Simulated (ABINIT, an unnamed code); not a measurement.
**AgBr (Fm-3m): modes at Γ and the response to a field**

Which modes does AgBr (Fm-3m) have at the zone centre?

Program: ABINIT 10.8.3. Level of theory: DFT LDA, scalar-relativistic, plane waves, PseudoDojo norm-conserving pseudopotentials. Results are calculated unless marked as measured.

The database entry behind the starting cell differs from later determinations by our own check (about 0.6 % short of the room-temperature cell), so it need not match the best structure at ambient conditions.

**1. The starting structure**

The structure is cubic, space group Fm-3m (No. 225). The conventional cell has a = 5.584 Å, b = 5.584 Å, c = 5.584 Å, α = 90.00°, β = 90.00°, γ = 90.00°. Nearest to Ag lie 6 Br at 2.79 Å. Nearest to Br lie 6 Ag at 2.79 Å. Farther neighbours and most contacts between anions are not listed.

As a file:

```cif
data_structure
_symmetry_space_group_name_H-M 'P 1'
_symmetry_Int_Tables_number 1
_cell_length_a 3.9483
_cell_length_b 3.9483
_cell_length_c 3.9483
_cell_angle_alpha 60.000
_cell_angle_beta 60.000
_cell_angle_gamma 60.000
_cell_volume 43.52
loop_
_atom_site_label
_atom_site_type_symbol
_atom_site_fract_x
_atom_site_fract_y
_atom_site_fract_z
_atom_site_occupancy
Ag1 Ag 0.00000 0.00000 0.00000 1
Br2 Br 0.50000 0.50000 0.50000 1
```

**2. Relaxing the cell and atoms**

The harmonic expansion needs vanishing forces, and a free crystal bears no stress, so cell and atoms are brought to rest. Stress is more sensitive to the basis than forces are: the last 3 Ha under the cutoff are smoothed with ecutsm, and the cutoff is raised above that of the later runs.

The starting cell comes from a relaxation made beforehand in the unnamed code (LDA, PseudoDojo NC).

Input file relax.abi:

```
# relaxation
ionmov 2
optcell 2
dilatmx 1.08
ntime 40
tolmxf 1.0d-05
tolvrs 1.0d-14
prtwf 0
prtden 0
chksymtnons 0

# basis, mesh and filling
ecut 48.0
ecutsm 3.0
ngkpt 10 10 10
nshiftk 1
shiftk 0.0 0.0 0.0
istwfk *1
occopt 1
nband 13
nstep 100
diemac 9.0
prtebands 0
prtgsr 0
useylm 1

# cell and atoms
acell 3*1.0 Angstrom
rprim 
    0.0 2.791890217 2.791890217
    2.791890217 0.0 2.791890217
    2.791890217 2.791890217 0.0
ntypat 2
znucl 47 35
natom 2
typat 1 2
xred 
    0.0 0.0 0.0
    0.5 0.5 0.5
pp_dirpath "./pseudo"
pseudos "Ag.upf, Br.upf"
```

The run is started by

```console
OMP_NUM_THREADS=1 mpirun -n 4 abinit relax.abi > relax.log
```

Numbers of over 12 decimals in the logs are rounded to 6 here.

relax.abo, the main output file:

```text
[banners, grids, parts of the stress and lines that vanish by symmetry left out]
- input  file    -> relax.abi
- output file    -> relax.abo
- root for input  files -> relaxi
[...]
Symmetries : space group Fm -3 m (#225); Bravais cF (face-center cubic)
[...]
mpw =        5961          nfft =      157464          nkpt =          47
[...]
== DATASET  1 ==================================================================
[...]
cutoff_energies: {ecut:  48.0, pawecutdg:  -1.0, }
[...]
ETOT  1  -168.55126494885    -1.686E+02 2.335E-01 1.219E+04
 ETOT  2  -168.88597565508    -3.347E-01 2.725E-01 2.730E+04
 ETOT  3  -170.55263109137    -1.667E+00 1.460E-01 3.587E+03
 ETOT  4  -170.69408753119    -1.415E-01 5.826E-03 1.456E+03
 ETOT  5  -170.76545451178    -7.137E-02 1.019E-03 3.345E+02
[...]
At SCF step   20       vres2   =  4.37E-17 < tolvrs=  1.00E-14 =>converged.
[...]
sigma(1 1)=  3.79109476E-07  sigma(3 2)=  0.00000000E+00
  sigma(2 2)=  3.79109476E-07  sigma(3 1)=  0.00000000E+00
  sigma(3 3)=  3.79109476E-07  sigma(2 1)=  0.00000000E+00
[...]
convergence: {deltae:  7.844E-12, res2:  4.366E-17, residm:  3.825E-17, diffor: null, }
etotal    :  -1.70786939E+02
[...]
ETOT  1  -170.78693839991    -1.708E+02 6.951E-11 1.824E-03
[...]
At SCF step   10       vres2   =  2.01E-15 < tolvrs=  1.00E-14 =>converged.
[...]
sigma(1 1)=  3.05602705E-07  sigma(3 2)=  0.00000000E+00
  sigma(2 2)=  3.05602705E-07  sigma(3 1)=  0.00000000E+00
  sigma(3 3)=  3.05602705E-07  sigma(2 1)=  0.00000000E+00
[...]
convergence: {deltae: -7.191E-12, res2:  2.013E-15, residm:  9.662E-17, diffor: null, }
etotal    :  -1.70786939E+02
[...]
ETOT  1  -170.78693636413    -1.708E+02 1.284E-09 3.150E-02
[...]
ETOT 10  -170.78693853249    -2.501E-12 1.699E-15 4.476E-14
 ETOT 11  -170.78693853248     1.023E-11 4.841E-16 4.598E-16
 At SCF step   11       vres2   =  4.60E-16 < tolvrs=  1.00E-14 =>converged.
[...]
sigma(1 1)= -5.24377035E-11  sigma(3 2)=  0.00000000E+00
  sigma(2 2)= -5.24376879E-11  sigma(3 1)=  0.00000000E+00
  sigma(3 3)= -5.24376913E-11  sigma(2 1)=  0.00000000E+00
[...]
convergence: {deltae:  1.023E-11, res2:  4.598E-16, residm:  4.841E-16, diffor: null, }
etotal    :  -1.70786939E+02
[...]
At Broyd/MD step   3, gradients are converged :
[...]
sigma(1 1)= -5.24377035E-11  sigma(3 2)=  0.00000000E+00
  sigma(2 2)= -5.24376879E-11  sigma(3 1)=  0.00000000E+00
  sigma(3 3)= -5.24376913E-11  sigma(2 1)=  0.00000000E+00
[...]
- sigma(1 1)= -1.54277050E-06  sigma(3 2)=  0.00000000E+00
- sigma(2 2)= -1.54277004E-06  sigma(3 1)=  0.00000000E+00
- sigma(3 3)= -1.54277014E-06  sigma(2 1)=  0.00000000E+00
[...]
fcart     -0.0000000000E+00 -0.0000000000E+00 -0.0000000000E+00
           strten     -5.2437703485E-11 -5.2437687872E-11 -5.2437691342E-11
================================================================================

[key lines of the parts left out:]
pressure_GPa:   1.5428E-06
Total energy (etotal) [Ha]= -1.70786938532477E+02
```

Elapsed: 2.7 min, on 4 MPI ranks of Intel Xeon at 2.70GHz, shared host; 11 min of CPU time.

Little changed from the start: no atom moved by 0.005 Å and no cell edge by 0.1 %.

This step gave:

```
volume per atom : 21.76 Å³
pressure        : 1.54e-6 GPa
```

**3. Self-consistent run for the response**

The response is built on these wavefunctions, so the potential is converged far more tightly than an energy would need. The mesh is shifted off Γ, since shifted meshes converge sums over the zone faster.

Input file gs.abi:

```
# ground state
tolvrs 1.0d-16
prtden 1
prtwf 1

# basis, mesh and filling
ecut 39.0
ngkpt 8 8 8
nshiftk 4
shiftk 
    0.5 0.5 0.5
    0.5 0.0 0.0
    0.0 0.5 0.0
    0.0 0.0 0.5
istwfk *1
occopt 1
nband 13
nstep 100
diemac 9.0
prtebands 0
prtgsr 0
useylm 1

# cell and atoms
acell 3*1.0 Angstrom
rprim 
    0.0 2.791726477 2.791726477
    2.791726477 0.0 2.791726477
    2.791726477 2.791726477 0.0
ntypat 2
znucl 47 35
natom 2
typat 1 2
xred 
    0.0 0.0 0.0
    0.5 0.5 0.5
pp_dirpath "./pseudo"
pseudos "Ag.upf, Br.upf"
```

The run is started by

```console
OMP_NUM_THREADS=1 mpirun -n 4 abinit gs.abi > gs.log
```

gs.abo, the main output file:

```text
[banners, grids, parts of the stress and lines that vanish by symmetry left out]
- input  file    -> gs.abi
- output file    -> gs.abo
- root for input  files -> gsi
[...]
Symmetries : space group Fm -3 m (#225); Bravais cF (face-center cubic)
[...]
mpw =        3449          nfft =       91125          nkpt =          60
[...]
== DATASET  1 ==================================================================
[...]
cutoff_energies: {ecut:  39.0, pawecutdg:  -1.0, }
[...]
ETOT  1  -168.77899483380    -1.688E+02 2.092E-01 6.182E+03
 ETOT  2  -169.13035482289    -3.514E-01 1.659E-01 1.374E+04
 ETOT  3  -170.59239633586    -1.462E+00 1.552E-01 1.764E+03
 ETOT  4  -170.70596665173    -1.136E-01 3.241E-03 7.342E+02
 ETOT  5  -170.76468986613    -5.872E-02 7.870E-04 1.962E+02
[...]
ETOT 21  -170.78679127085    -9.948E-13 1.853E-18 1.805E-16
 ETOT 22  -170.78679127085     4.547E-13 4.961E-19 4.600E-17
 At SCF step   22       vres2   =  4.60E-17 < tolvrs=  1.00E-16 =>converged.
[...]
sigma(1 1)=  9.16684299E-06  sigma(3 2)=  0.00000000E+00
  sigma(2 2)=  9.16684299E-06  sigma(3 1)=  0.00000000E+00
  sigma(3 3)=  9.16684299E-06  sigma(2 1)=  0.00000000E+00
[...]
convergence: {deltae:  4.547E-13, res2:  4.600E-17, residm:  4.961E-19, diffor: null, }
etotal    :  -1.70786791E+02
[...]
sigma(1 1)=  9.16684299E-06  sigma(3 2)=  0.00000000E+00
  sigma(2 2)=  9.16684299E-06  sigma(3 1)=  0.00000000E+00
  sigma(3 3)=  9.16684299E-06  sigma(2 1)=  0.00000000E+00
[...]
- sigma(1 1)=  2.69697832E-01  sigma(3 2)=  0.00000000E+00
- sigma(2 2)=  2.69697832E-01  sigma(3 1)=  0.00000000E+00
- sigma(3 3)=  2.69697832E-01  sigma(2 1)=  0.00000000E+00
[...]
fcart     -0.0000000000E+00 -0.0000000000E+00 -0.0000000000E+00
           strten      9.1668429876E-06  9.1668429876E-06  9.1668429876E-06
================================================================================

[key lines of the parts left out:]
pressure_GPa:  -2.6970E-01
```

Elapsed: 59 s, on 4 MPI ranks.

This step gave:

| Quantity | Value |
| --- | --- |
| pressure | -0.2697 GPa |

The cell stands at -0.27 GPa: the relaxation ran with a smoothed and higher cutoff and on another k mesh.

**4. Empty bands**

Empty bands on the ground state's density check that the gap assumed so far is there in this cell.

Input file gap.abi:

```
# empty bands on the ground state's density
iscf -2
getden_filepath "gso_DEN"
tolwfr 1.0d-12
nbdbuf 2
prtwf 0

# basis, mesh and filling
ecut 39.0
ngkpt 12 12 12
nshiftk 1
shiftk 0.0 0.0 0.0
istwfk *1
occopt 1
nband 17
nstep 100
diemac 9.0
prtebands 0
prtgsr 0
useylm 1

# cell and atoms
acell 3*1.0 Angstrom
rprim 
    0.0 2.791726477 2.791726477
    2.791726477 0.0 2.791726477
    2.791726477 2.791726477 0.0
ntypat 2
znucl 47 35
natom 2
typat 1 2
xred 
    0.0 0.0 0.0
    0.5 0.5 0.5
pp_dirpath "./pseudo"
pseudos "Ag.upf, Br.upf"
```

The run is started by

```console
OMP_NUM_THREADS=1 mpirun -n 4 abinit gap.abi > gap.log
```

gap.abo, the main output file:

```text
[banners, grids, parts of the stress and lines that vanish by symmetry left out]
- input  file    -> gap.abi
- output file    -> gap.abo
- root for input  files -> gapi
[...]
Symmetries : space group Fm -3 m (#225); Bravais cF (face-center cubic)
[...]
mpw =        3479          nfft =       91125          nkpt =          72
[...]
== DATASET  1 ==================================================================
[...]
cutoff_energies: {ecut:  39.0, pawecutdg:  -1.0, }
[...]
-outvars: echo values of variables after computation
            acell      1.8897261259E+00  1.8897261259E+00  1.8897261259E+00 Bohr
================================================================================
```

Elapsed: 28 s, on 4 MPI ranks; 1.8 min of CPU time.

Numbers from this step:

```
gap on the k-mesh : 0.3804 eV
```

In this cell the gap on the mesh is 0.38 eV, indirect (smallest direct 2.6 eV), so fixed occupations hold.

**5. Linear response at Γ**

The derivative of the wavefunctions by k comes first, since the response to a field is built on it; then the field and the displacements that symmetry doesn't supply are solved at q = 0.

It reads the wavefunctions written in step 3.

Input file dfpt_gamma.abi:

```
ndtset 2

# common to the responses
getwfk_filepath "gso_WFK"
kptopt 2
nqpt 1
qpt 0.0 0.0 0.0
asr 0
chneut 0

# d/dk
rfelfd1 2
rfdir1 1 1 1
iscf1 -3
tolwfr1 1.0d-20

# displacements, field
rfphon2 1
rfatpol2 1 2
rfdir2 1 1 1
rfelfd2 3
getddk2 1
tolvrs2 1.0d-10
prtwf2 0

# basis, mesh and filling
ecut 39.0
ngkpt 8 8 8
nshiftk 4
shiftk 
    0.5 0.5 0.5
    0.5 0.0 0.0
    0.0 0.5 0.0
    0.0 0.0 0.5
istwfk *1
occopt 1
nband 13
nstep 100
diemac 9.0
prtebands 0
prtgsr 0
useylm 1

# cell and atoms
acell 3*1.0 Angstrom
rprim 
    0.0 2.791726477 2.791726477
    2.791726477 0.0 2.791726477
    2.791726477 2.791726477 0.0
ntypat 2
znucl 47 35
natom 2
typat 1 2
xred 
    0.0 0.0 0.0
    0.5 0.5 0.5
pp_dirpath "./pseudo"
pseudos "Ag.upf, Br.upf"
```

The run is started by

```console
OMP_NUM_THREADS=1 mpirun -n 4 abinit dfpt_gamma.abi > dfpt_gamma.log
```

dfpt_gamma.abo, the main output file:

```text
[banners, grids, parts of the stress and lines that vanish by symmetry left out]
- input  file    -> dfpt_gamma.abi
- output file    -> dfpt_gamma.abo
- root for input  files -> dfpt_gammai
[...]
DATASET    1 : space group Fm -3 m (#225); Bravais cF (face-center cubic)
[...]
nfft =       91125          nkpt =        1024
[...]
DATASET    2 : space group Fm -3 m (#225); Bravais cF (face-center cubic)
[...]
nfft =       91125          nkpt =        1024
[...]
== DATASET  1 ==================================================================
[...]
cutoff_energies: {ecut:  39.0, pawecutdg:  -1.0, }
[...]
- 35.00000   7.00000  180309                  znucl, zion, pspdat
[...]
Perturbation : derivative vs k along direction   1
[...]
-ETOT  1  -28.618159745903     -2.862E+01 7.638E-01 0.000E+00
 ETOT  2  -28.934523178545     -3.164E-01 3.477E-02 0.000E+00
 ETOT  3  -28.948027249812     -1.350E-02 3.055E-03 0.000E+00
 ETOT  4  -28.948904748997     -8.775E-04 3.730E-04 0.000E+00
 ETOT  5  -28.948972722099     -6.797E-05 4.940E-05 0.000E+00
[...]
At SCF step   24   max residual=  9.99E-21 < tolwfr=  1.00E-20 =>converged.
[...]
Perturbation : derivative vs k along direction   2
[...]
-ETOT  1  -28.618159745503     -2.862E+01 7.638E-01 0.000E+00
[...]
At SCF step   24   max residual=  1.00E-20 < tolwfr=  1.00E-20 =>converged.
[...]
Perturbation : derivative vs k along direction   3
[...]
-ETOT  1  -28.618159745103     -2.862E+01 7.638E-01 0.000E+00
[...]
At SCF step   24   max residual=  9.99E-21 < tolwfr=  1.00E-20 =>converged.
[...]
1        1       1.2203488707   -0.0000000000
     1        2       0.6101744353   -0.0000000000
     1        3       0.6101744353    0.0000000000
     2        1       0.6101744353   -0.0000000000
     2        2       1.2203488707   -0.0000000000
     2        3       0.6101744353    0.0000000000
     3        1       0.6101744353    0.0000000000
     3        2       0.6101744353    0.0000000000
     3        3       1.2203488707    0.0000000000
[...]
== DATASET  2 ==================================================================
[...]
cutoff_energies: {ecut:  39.0, pawecutdg:  -1.0, }
[...]
Perturbation : displacement of atom   1   along direction   1
[...]
-ETOT  1   8.032490     -1.227E+04 5.284E+01 8.752E+02
[...]
At SCF step   13       vres2   =  5.25E-11 < tolvrs=  1.00E-10 =>converged.
[...]
Perturbation : displacement of atom   2   along direction   1
[...]
-ETOT  1   2.260388     -4.639E+02 4.338E+00 2.472E+02
[...]
ETOT 11  0.907987     -8.265E-11 3.947E-10 8.213E-10
 ETOT 12  0.907987     -1.245E-11 3.632E-11 3.062E-11
 At SCF step   12       vres2   =  3.06E-11 < tolvrs=  1.00E-10 =>converged.
[...]
Perturbation : homogeneous electric field along direction   1
[...]
...

     iter   2DEtotal(Ha)        deltaE(Ha) residm    vres2
```

It took 45 min on 4 MPI ranks.

The run was cut off at its time limit.

[end of part 1 of 2]

[Host names and launcher messages were left out of these logs when they were recorded.]

[Logs are printed without paths, hosts, clocks, repeated set-up lines and the standing remarks that a program may print on its own settings, such as how far it seeks lower states.]

[Hosts, paths, dates, database ids (printed as entryN), source tags and the programs' standing remarks are cut or masked in the printed files.]
